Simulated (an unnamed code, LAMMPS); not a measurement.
# A ladder of settings on glassy 83P2O5-17Al2O3 (mol %) (80 atoms)

One fixed geometry of glassy 83P2O5-17Al2O3 (mol %) (80 atoms) is solved on a ladder of settings. A setting counts as converged where the r.m.s. difference of forces stays under 1 % of the r.m.s. force.

Program: the unnamed code. Level of theory: Kohn-Sham DFT, PBE, PAW (set soft_2), plane waves. Results are calculated unless marked as measured.

Report form: the programs' logs are mostly left out.

## Step 1: Set-up

The cell holds 80 atoms: 20 P, 4 Al and 56 O. Cell: a = 10.138 Å, b = 10.138 Å, c = 10.138 Å, α = 90.0°, β = 90.0°, γ = 90.0°. 80 atoms (20 P, 4 Al, 56 O) placed at random at 2.43 g/cm³, melted at 4000 K for 10 ps at fixed volume with the Morse and Coulomb pair potential with partial charges (Pedone, Malavasi, Menziani, Cormack and Segre, J. Phys. Chem. B 110, 11780 (2006)). Quenched from 4000 K to 300 K at 6 K/ps and fixed volume, held 10 ps at zero pressure.

Limits known from the start: The quench rate of 6 K/ps is many orders above laboratory rates, so the cell is likely richer in defects and strain than a real sample. The network of bonds at the start is that of the classical potential that made the cell, and needn't be the one that DFT or experiment would give. Only the Γ point is sampled in the main run, in a cell whose shortest periodic width is 10 Å.

## Step 2: The classical run that made the cell

A classical potential makes the cell, at a small fraction of what the same run would cost in DFT.

This step: classical MD, Morse and Coulomb pair potential with partial charges (Pedone, Malavasi, Menziani, Cormack and Segre, J. Phys. Chem. B 110, 11780 (2006)) (LAMMPS 22 Jul 2025 - Update 4).

in.lmp

```
# melt-quench of P20Al4O56
units metal
atom_style charge
boundary p p p
region box block 0 10.3518 0 10.3518 0 10.3518
create_box 3 box
mass 1 30.9738   # P
mass 2 26.9815   # Al
mass 3 15.9990   # O
create_atoms 1 random 20 650782 NULL overlap 1.5 maxtry 2000
create_atoms 2 random 4 650789 NULL overlap 1.5 maxtry 2000
create_atoms 3 random 56 650796 NULL overlap 1.5 maxtry 2000
pair_style hybrid/overlay pedone 5.5 coul/long 8.0
pair_coeff * * coul/long
pair_coeff 1 3 pedone 0.831326 2.585833 1.800790 1   # P-O
pair_coeff 2 3 pedone 0.361581 1.900442 2.164818 0.9   # Al-O
pair_coeff 3 3 pedone 0.042395 1.379316 3.618701 22   # O-O
set type 1 charge 3
set type 2 charge 1.8
set type 3 charge -1.2
kspace_style pppm 1.0e-4
neigh_modify delay 0 every 1 check yes
thermo_style custom step time temp pe press density
thermo_modify norm yes
timestep 0.002
thermo 100
min_style cg
minimize 1e-4 1e-4 200 2000
reset_timestep 0
velocity all create 4000 650783 mom yes dist gaussian
fix lim all nve/limit 0.05
fix lan all langevin 4000 4000 0.2 650784 zero yes
thermo 500
run 1000 post no
# [... 7 lines left out ...]
fix md all nvt temp 4000 300 0.2
run 308333 post no
unfix md
thermo 1666
fix md all npt temp 300 300 0.2 iso 0 0 2
run 5000 post no
unfix md
write_dump all custom glass.dump id type xs ys zs modify sort id
```

Run with:

```bash
> lmp -in in.lmp -log none -nocite
```

## Step 3: Plane-wave single point

This run is the reference for what follows, at a cutoff of 420 eV.

input.yaml

```yaml
crystal:
  lattice:
    - [10.13788, 0.0, 0.0]
    - [0.0, 10.13788, 0.0]
    - [0.0, 0.0, 10.13788]
  atoms:
    - { symbol: P, position: [0.89564, 0.83352, 0.90719] }
    - { symbol: P, position: [0.94592, 0.36807, 0.40019] }
    - { symbol: P, position: [0.82072, 0.60889, 0.70825] }
    - { symbol: P, position: [0.21219, 0.44798, 0.05966] }
    - { symbol: P, position: [0.04901, 0.69669, 0.14733] }
    - { symbol: P, position: [0.55341, 0.24873, 0.00188] }
    - { symbol: P, position: [0.86927, 0.9634, 0.3748] }
    - { symbol: P, position: [0.31876, 0.64356, 0.6194] }
[... 68 atom lines left out ...]
    - { symbol: O, position: [0.0694, 0.36599, 0.06227] }
    - { symbol: O, position: [0.08419, 0.37499, 0.35068] }
    - { symbol: O, position: [0.86789, 0.93135, 0.76828] }
    - { symbol: O, position: [0.25311, 0.39072, 0.19648] }
kpoints:
  mp_grid: { grid: [1, 1, 1] }
hamiltonian:
  xc: pbe
scf:
  occupations: { method: fixed }
output:
  forces: true
  stress: true
  populations: true
  dos:
    method: { smearing: { sigma: 0.15 } }
    de: 0.1
    projected: { site_lists: { Al: [Al], O: [O], P: [P] } }
  eigenvalues: true
  write_density: true
  write_potential: true
  volumetric_format: npy
  elf: true
```

Run with:

```bash
> dft run input.yaml --threads 8 --pin off --max-ram 15872MiB --backend cpu --events-out ev --progress --plain --runs-dir out
```

Run time: 7.3 s. Hardware: 8 threads of Arm Neoverse V2, shared host; peak memory 1.2 GiB.

The program notes that the exchange-correlation potential is rough where the density is thin.

Read from the output:

| Item | Value |
| --- | --- |
| free energy | -49055.6045 eV |
| free energy per atom | -613.1951 eV/atom |
| SCF cycles | 10 |
| pressure | 1.449 GPa |
| r.m.s. force component | 1.434 eV/Å |
| longest force | 6.49 eV/Å |
| Fermi energy | 4.421 eV |
| gap (highest filled to lowest empty level) | 1.354 eV |
| spilling of the projection | 0.01736 |

The r.m.s. force component of 1.4 eV/Å and the pressure of 1.4 GPa set the scale for the differences below.

## Step 4: K-mesh 2×2×2

A denser mesh tests the sampling of the Brillouin zone.

input.yaml, the sections that differ from step 3:

```yaml
kpoints:
  mp_grid: { grid: [2, 2, 2] }
output:
  forces: true
  stress: true
  populations: true
  dos:
    method: { smearing: { sigma: 0.08 } }
    de: 0.1
    projected: { site_lists: { Al: [Al], O: [O], P: [P] } }
  eigenvalues: true
# crystal, hamiltonian, scf: as in step 3
```

Elapsed: 51 s, on 8 threads; peak memory 10 GiB.

Forces differ from the reference by 11 meV/Å r.m.s., 0.74 % of their size, within a tolerance of 1 %; the energy by -1.4 meV/atom, the pressure by +0.039 GPa and the gap by +0.011 eV. It took 51 s and 10 cycles; the reference's time can't be set against it, since the two runs asked for unlike analyses.

## Step 5: Cutoff 500 eV

A higher cutoff tests whether the basis of the reference is converged. It goes from 420 to 500 eV.

input.yaml, the sections that differ from step 4:

```yaml
kpoints:
  mp_grid: { grid: [1, 1, 1] }
output:
  forces: true
  stress: true
  populations: true
  dos:
    method: { smearing: { sigma: 0.1 } }
    de: 0.1
    projected: { site_lists: { Al: [Al], O: [O], P: [P] } }
  eigenvalues: true
basis:
  ecutwfc: "500 eV"
# crystal, hamiltonian, scf: as in step 4
```

Wall time 8.1 s (8 threads); peak memory 1.5 GiB.

Forces differ from the reference by 1.1 meV/Å r.m.s., 0.077 % of their size, well within a tolerance of 1 %; the energy by -3.7 meV/atom and the pressure by +0.024 GPa.

## Step 6: Support functions high

With localised support functions most steps grow linearly with size, though the diagonalisation grows faster unless the density matrix is cut; this run measures error and cost at this size. Besides, the program derives a nominal cutoff of 631 eV for this run, against the reference's 420.

This step: Kohn-Sham DFT, PBE, PAW (set soft_2), localised support functions (high) (unnamed code).

input.yaml, the sections that differ from step 5:

```yaml
scf:
  occupations: { method: fixed }
  eigensolver: { kind: { support_functions: { accuracy: high } } }
  max_iter: 150
output:
  forces: true
  stress: true
  populations: true
  dos:
    method: { smearing: { sigma: 0.08 } }
    de: 0.1
    projected: { site_lists: { Al: [Al], O: [O], P: [P] } }
  eigenvalues: true
# crystal, kpoints, hamiltonian: as in step 5
# basis: removed
```

Run time: 5.9 min. Hardware: 8 threads; peak memory 11 GiB.

The program notes that the band table was not solved further than the SCF left it and it switched symmetry off.

Keys that differ from the reference: support_functions.accuracy = "high" and scf.max_iter = 150.

Forces differ from the reference by 0.82 meV/Å r.m.s., 0.058 % of their size, well within a tolerance of 1 %; the energy by -5.7 meV/atom. It took 5.9 min and 19 cycles; the reference's time can't be set against it, since the two runs asked for unlike analyses.

## Step 7: Functional revPBE

This functional strengthens the gradient correction of exchange, which tends to weaken binding against PBE.

This step: Kohn-Sham DFT, revPBE, PAW (set soft_2), plane waves (unnamed code).

input.yaml, as its differences from that of step 6:

```diff
@@ -10,7 +10,5 @@
 hamiltonian:
-  xc: pbe
+  xc: revpbe
 scf:
   occupations: { method: fixed }
-  eigensolver: { kind: { support_functions: { accuracy: high } } }
-  max_iter: 150
 output:
```

Elapsed: 6.6 s, on 8 threads; peak memory 1.2 GiB; 46 s of CPU time.

Forces differ from the reference by 48 meV/Å r.m.s., 3.4 % of their size; the pressure by +2.5 GPa and the gap by +0.015 eV.

## Step 8: Another try, on a changed input

The input is spoilt on purpose; the run shows how that looks.

This step: Kohn-Sham DFT, PBE, PAW (set soft_2), localised support functions (medium) (unnamed code).

input.yaml, the sections that differ from step 7:

```yaml
hamiltonian:
  xc: pbe
scf:
  occupations: { method: fixed }
  eigensolver: { kind: { support_functions: { accuracy: medium, radius: 2.0 } } }
  max_iter: 50
output:
  forces: true
# crystal, kpoints: as in step 7
```

Elapsed: 2.3 s, on 8 threads; peak memory 0.26 GiB.

The program refuses radii under 3.46 Å for these atoms at this level.

## Step 9: All settings compared

Differences are against the plane-wave reference (Kohn-Sham DFT, PBE, PAW (set soft_2), plane waves), whose r.m.s. force component is 1.43 eV/Å. Energies are set beside the reference only for runs with its functional, potentials and electron count. The program adds a Pulay correction for the finite basis to its stress, so pressure follows the cutoff otherwise than in a code without one. Times are for 8 threads of Arm Neoverse V2, shared host. The reference's time includes ELF and grids, which some other runs skip.

```tsv
run	Δ force, r.m.s. (meV/Å)	share of r.m.s. force (%)	Δ energy (meV/atom)	Δ pressure (GPa)	Δ gap (eV)	cycles	time	host memory (GiB)
reference	-	-	-	-	-	10	7.3 s	1.2
k-mesh 2×2×2	10.7	0.745	-1.39	0.0392	0.0111	10	51 s	10
cutoff 500 eV	1.10	0.0768	-3.71	0.0242	0.0011	10	8.1 s	1.5
support functions high	0.824	0.0575	-5.73	0.0106	6.0e-4	19	5.9 min	11
functional revPBE	48.3	3.37	-	2.50	0.015	10	6.6 s	1.2
```

## Step 10: The reference in detail

With the settings judged, the reference run is read for its physics.

Neighbours are counted within 2.11 Å (O-P), 2.49 Å (O-Al).

Length of the force by element and coordination:

```tsv
element	coordination	atoms	mean length of the force (eV/Å)	spread	least	most
Al	all	4	2.24	0.507	1.75	3.08
Al	4	1	1.75	0	1.75	1.75
Al	5	3	2.41	0.486	1.94	3.08
O	all	56	1.76	0.856	0.337	5.02
O	1	7	1.28	0.421	0.699	2.11
O	2	49	1.83	0.880	0.337	5.02
P	all	20	3.30	1.40	0.749	6.49
P	4	14	3.38	1.59	0.749	6.49
P	5	6	3.14	0.799	1.95	4.22
```

Löwdin charges by element and coordination (they lack the spilled electrons, 0.097 e an atom on average):

```tsv
element	coordination	atoms	mean charge (e)	spread	least	most
Al	all	4	1.40	0.0291	1.37	1.44
Al	4	1	1.44	0	1.44	1.44
Al	5	3	1.38	0.0106	1.37	1.39
O	all	56	-0.762	0.0522	-0.898	-0.683
O	1	7	-0.860	0.0356	-0.898	-0.794
O	2	49	-0.748	0.0372	-0.839	-0.683
P	all	20	2.24	0.0421	2.13	2.32
P	4	14	2.26	0.0367	2.20	2.32
P	5	6	2.22	0.0406	2.13	2.25
```

States in the cell by windows of 1 eV, zero at the Fermi level; the larger projections on atomic orbitals stand beside the total:

```tsv
from (eV)	to (eV)	total	O p	P p	O s
-18	-17	7.6	0.4	1.3	5.5
-17	-16	0.4	0.2	0.0	0.1
-16	-15	3.3	1.8	0.4	0.4
-15	-14	6.2	3.6	0.8	0.8
-14	-13	7.1	4.3	1.0	0.7
-13	-12	11.1	7.1	2.2	0.8
-12	-11	11.4	7.6	2.7	0.4
-11	-10	10.3	7.0	2.4	0.3
-10	-9	12.5	8.8	1.6	0.8
-9	-8	17.4	12.5	2.1	1.3
-8	-7	22.1	17.3	2.1	1.4
-7	-6	35.7	30.5	2.1	1.6
-6	-5	40.5	35.6	2.0	1.5
-5	-4	38.7	34.8	1.4	1.3
-4	-3	49.7	46.0	1.2	1.1
-3	-2	32.9	30.9	0.7	0.5
-2	-1	25.2	23.7	0.7	0.2
-1	0	10.3	9.8	0.2	0.1
0	1	1.1	1.1	0.0	0.0
1	2	2.0	0.3	0.2	0.5
2	3	6.1	1.0	1.3	1.1
3	4	6.0	0.9	1.8	1.0
4	5	11.6	1.5	3.8	1.8
```

With fixed occupations the program's Fermi level is the highest filled level; weight inside the gap is the broadening of levels at its edges.

Between -26 and -18 eV lie 104 more states.

The levels nearest the highest filled one (over half full), pooled over k-points and spins:

```tsv
level less the highest filled one (eV)	occupation
-1.01	2
-0.996	2
-0.861	2
-0.549	2
-0.425	2
0	2
1.35	0
2.31	0
2.49	0
2.84	0
3.09	0
3.70	0
```

Electrostatic potential energy in the ab plane at fractional z = 0.708, with atoms of P and Al and O within 0.2 Å of it. With pseudopotentials it is smooth inside the atoms' cores, unlike the true potential.

Values in eV, 13 rows by 16 columns, each cell a mean:
```
  9  10  10   9   7   1 -20  -6   8  10   8   6  -2 -15  -7   7
 10  10  10   9   6  -3  -9   0   7  10  10   9   8   5   5   9
 10  10  10   9   5 -26 -27   4   9  10  10  10   9   9   9   9
 10  10  10   8   2 -26 -22   6  10  11  11   9   3   0   5   9
  9  10   9   6  -3  -8   1   7  10  10 -17 -22 -30 -44 -15   6
  9   9   8   4 -25 -20   4   8  10  10 -14 -19 -27 -42 -16   5
  7   8   6  -2 -34 -23   7   9  10  11  11   9   3 -28 -35   1
 -4 -17 -15 -26 -34  -4   7   9  10  10  10  10   8 -11 -27 -16
-31 -38 -28 -21 -28 -22  -7   8   8   8   9   9   8   0 -35 -50
-12   2   5   5   0 -32 -21  -1  -5   0   7   8   8   1 -22 -33
  6   9  10  10  10   7   1 -11  -6 -11   4   8   6 -17 -42  -8
  9  10  11  11  11   9   1  -9 -10  -7 -14 -10 -10 -27 -20   3
  9  10  10  10  10   1 -37 -21   4   3 -29 -28 -32 -48 -14   5
```
Columns run along a (10.1 Å; values clipped at the 3rd and 97th percentile), rows up along b (10.1 Å). Atoms in or near the plane, at fractional coordinates: P at (0.82, 0.61), P at (0.95, 0.32), Al at (0.52, 0.16), O at (0.11, 0.36), O at (0.67, 0.05), O at (0.89, 0.17), O at (0.29, 0.52), O at (0.68, 0.61), O at (0.41, 0.01), O at (0.35, 0.28), O at (0.87, 0.47), O at (0.36, 0.76).

Valence density in the ab plane at fractional z = 0.708, with atoms of P and Al and O within 0.2 Å of it. It is the smooth field of the valence electrons, not physical close to the nuclei.

Values in e/Å³, 13 rows by 16 columns, each cell a mean:
```
0.0 0.0 0.0 0.0 0.1 0.5 2.3 1.3 0.1 0.1 0.3 0.3 0.4 1.4 1.2 0.2
0.0 0.0 0.0 0.0 0.1 0.4 0.6 0.2 0.0 0.0 0.0 0.0 0.1 0.5 0.5 0.1
0.0 0.0 0.0 0.0 0.3 3.3 3.2 0.4 0.0 0.0 0.0 0.0 0.0 0.1 0.1 0.0
0.0 0.0 0.0 0.1 0.4 2.9 2.8 0.3 0.0 0.0 0.2 0.2 0.2 0.3 0.2 0.1
0.0 0.0 0.0 0.1 0.4 0.5 0.3 0.1 0.0 0.3 2.8 2.9 0.8 0.4 0.4 0.1
0.0 0.0 0.0 0.4 3.1 2.3 0.2 0.0 0.0 0.3 2.5 2.6 0.8 0.7 0.7 0.1
0.1 0.1 0.1 0.6 3.9 2.9 0.2 0.0 0.0 0.0 0.1 0.2 0.4 3.2 4.3 0.6
0.6 2.3 1.7 0.6 0.7 0.5 0.1 0.0 0.0 0.0 0.0 0.0 0.2 1.8 2.7 0.8
1.2 4.4 3.2 0.7 0.9 2.4 1.5 0.2 0.0 0.0 0.0 0.0 0.0 0.2 0.5 0.3
0.4 0.4 0.3 0.2 0.7 4.1 2.7 0.3 0.1 0.1 0.0 0.0 0.0 0.4 1.0 0.6
0.1 0.0 0.0 0.0 0.1 0.3 0.3 0.1 0.1 0.1 0.1 0.1 0.2 2.2 5.2 1.3
0.0 0.0 0.0 0.0 0.0 0.1 0.5 0.4 0.1 0.4 2.0 1.7 0.6 1.2 2.0 0.5
0.0 0.0 0.0 0.0 0.0 0.8 4.9 2.7 0.3 0.5 3.9 3.3 0.9 0.6 0.5 0.1
```
Columns run along a (10.1 Å), rows up along b (10.1 Å). Atoms in or near the plane, at fractional coordinates: P at (0.82, 0.61), P at (0.95, 0.32), Al at (0.52, 0.16), O at (0.11, 0.36), O at (0.67, 0.05), O at (0.89, 0.17), O at (0.29, 0.52), O at (0.68, 0.61), O at (0.41, 0.01), O at (0.35, 0.28), O at (0.87, 0.47), O at (0.36, 0.76).

Mean Löwdin charges: Al +1.40, O -0.76, P +2.24 e (they miss 1.7 % of the electrons, so they add up to more than the cell's charge).

## Step 11: Local order

These statistics describe the geometry on which the runs were made.

Density 2.59 g/cm³, 13.02 Å³ an atom.

g(r), total and by pair (bins of 0.2 Å):

```tsv
r (Å)	total	O-O	O-P	O-Al	P-P	P-Al	Al-Al
1.40	0.90	0.00	2.56	0.00	0.00	0.00	0.00
1.60	3.45	0.00	9.72	0.66	0.00	0.00	0.00
1.80	0.74	0.00	0.73	6.91	0.00	0.00	0.00
2.00	0.16	0.00	0.00	2.35	0.00	0.00	0.00
2.20	0.31	0.57	0.00	0.39	0.00	0.00	0.00
2.40	1.59	3.25	0.00	0.00	0.00	0.00	0.00
2.60	1.07	2.19	0.00	0.00	0.00	0.00	0.00
2.80	0.45	0.89	0.05	0.00	0.00	0.00	0.00
3.00	0.50	0.59	0.28	0.00	1.57	0.55	0.00
3.20	0.93	0.67	0.46	0.00	4.55	6.04	0.00
3.40	0.84	0.98	0.83	0.16	0.19	1.84	0.00
3.60	0.95	0.61	1.60	1.11	0.00	0.82	0.00
3.80	1.18	0.60	2.09	1.91	0.28	0.00	0.00
4.00	1.28	0.79	1.92	2.42	0.78	0.00	0.00
4.20	1.09	0.97	1.07	2.10	1.52	0.00	0.00
4.40	1.04	1.11	0.89	1.06	1.28	1.07	0.00
4.60	1.03	1.35	0.66	0.61	0.88	1.45	0.00
4.80	1.26	1.50	1.00	0.73	1.17	1.81	4.54
5.00	1.00	1.13	0.88	0.30	1.41	1.05	2.05
```

Bonds by pair of elements; cutoffs follow the first minimum of g(r), held within bounds set by covalent radii, and pairs that aren't listed don't count as bonded:

```tsv
pair A-B	cutoff (Å)	bonds	mean length (Å)	spread (Å)	shortest (Å)	B about A	A about B
O-P	2.11	86	1.57	0.074	1.44	1.54	4.3
O-Al	2.49	19	1.85	0.129	1.70	0.339	4.75
```

How many atoms have how many bonded neighbours:

```tsv
element	mean	1	2	4	5
Al	4.75	0	0	1	3
O	1.88	7	49	0	0
P	4.3	0	0	14	6
```

Oxygen atoms by the number of network formers (Si, P, Ge, B, Al, As, Ga) bound to them:

```tsv
network formers bound to O	O atoms	per cent
0	0	0
1	7	12.5
2	49	87.5
```

Network units: each former by its oxygen neighbours and how many of them bridge to another former:

```tsv
former	O neighbours	bridging O	atoms
P	4	3	6
P	4	4	8
P	5	4	1
P	5	5	5
Al	4	4	1
Al	5	5	3
```

Rings of the network by King's shortest-path rule, up to 12 atoms, one path for each pair of neighbours; H, halogens, alkali and alkaline-earth atoms are left out, and the last column divides by all other atoms, bonded or not:

```tsv
ring size (atoms)	rings	per network atom
8	5	0.062
10	13	0.162
12	15	0.188
```

For some of the pairs, g(r) has its first main peak near 2.5 Å (O-O), 1.6 Å (O-P), 1.8 Å (O-Al), 3.1 Å (P-P) and 3.2 Å (P-Al). Counting bonds as in the table, 75 % of Al atoms have 5, 88 % of O atoms have 2 and 70 % of P atoms have 4 bonded neighbours. 88 % of the oxygens bridge two formers (P and Al) and 12 % are non-bridging. The commonest P unit has 4 oxygens, 4 of them shared with other formers (8 of 20 atoms). Rings of 12 atoms are the most common (45 % of those counted); sizes run from 8 to 12, where the search stops.

Local excerpt of 13 atoms (numbers count through the whole input) about O27, which has 1 bonded neighbour where the commonest count for O is 2; x, y, z are measured from there.

```tsv
atom	x	y	z	distance (Å)	bonds	Löwdin charge (e)	Fx	Fy	Fz (eV/Å)
O27	0.00	0.00	0.00	0.00	1	-0.90	-1.26	-0.80	-1.49
P18	-0.35	-0.87	-1.27	1.58	5	2.13	-0.70	-0.57	4.13
O36	1.26	-1.32	-1.30	2.24	2	-0.72	1.99	-1.93	-1.52
O78	-2.00	-0.30	-1.17	2.33	2	-0.72	-1.34	0.98	-0.43
O47	0.14	1.20	2.47	2.75	2	-0.72	0.41	-0.93	1.38
O48	1.53	2.22	0.56	2.75	2	-0.69	0.94	-0.92	1.08
O62	2.72	0.36	-0.29	2.75	2	-0.72	1.07	2.07	1.69
O80	-0.28	-0.14	-2.74	2.76	2	-0.72	1.25	-0.50	-0.30
O34	-0.90	-2.36	-1.26	2.83	2	-0.80	0.65	0.92	-0.57
P10	2.55	-1.11	-0.50	2.83	4	2.28	-0.51	-1.71	-2.29
P8	0.38	2.42	1.55	2.90	4	2.27	-3.49	1.85	-2.43
P11	-0.31	-0.24	2.93	2.95	4	2.28	2.38	-0.73	1.51
O65	0.75	-1.24	2.60	2.98	2	-0.70	-0.71	0.26	0.18
```

The column of bonds counts only the pairs O-P within 2.11 Å, O-Al within 2.49 Å; other neighbours, such as metal atoms beside each other in a compound, aren't counted, and periodic images can show an atom twice.

## Step 12: What came out

```json
{
 "free energy per atom": "-613.1951 eV/atom",
 "pressure": "1.449 GPa",
 "r.m.s. force component": "1.434 eV/Å",
 "gap (highest filled to lowest empty level)": "1.354 eV",
 "wall time of the 5 DFT runs": "7.1 min"
}
```

In words: Tightening the reference moves its forces by 0.077 % with a cutoff of 500 eV and 0.74 % with the k-mesh 2×2×2, within the tolerance. Of the other numerical variants, support functions high (0.058 %) stays within 1 % of the reference. The change to functional revPBE moves the forces by 48 meV/Å r.m.s. (3.4 %). At 80 atoms the run with support functions high takes roughly 49 times the time of plane waves (whose run also made extra analyses, so the like-for-like ratio is larger), in 19 SCF cycles against 10. In energy the support functions at preset levels lie below plane waves at 420 eV. Their grid holds more waves than that cutoff, so part of the difference is likely the reference's own basis error.

Between filled and empty levels lie 1.35 eV (at Γ alone); a semilocal functional tends to put such gaps too low. In a disordered cell it changes from sample to sample, and tail or defect levels can set it. Counting bonds as in the table, 75 % of Al atoms have 5, 88 % of O atoms have 2 and 70 % of P atoms have 4 bonded neighbours. 88 % of the oxygens bridge two formers (P and Al) and 12 % are non-bridging.

What to keep in mind: The force components of 1.4 eV/Å r.m.s. reflect the temperature of the frame as well as the gap between the generating potential and DFT. The stress is far from hydrostatic: its diagonal is 2.3, 2.6, -0.6 GPa, compression counted positive. The pressure of a single frame lacks the kinetic term.

[Logs are printed without paths, hosts, clocks, repeated set-up lines and the standing remarks that a program may print on its own settings, such as how far it seeks lower states.]

[Hosts, paths, dates, database ids (printed as entryN), source tags and the programs' standing remarks are cut or masked in the printed files.]
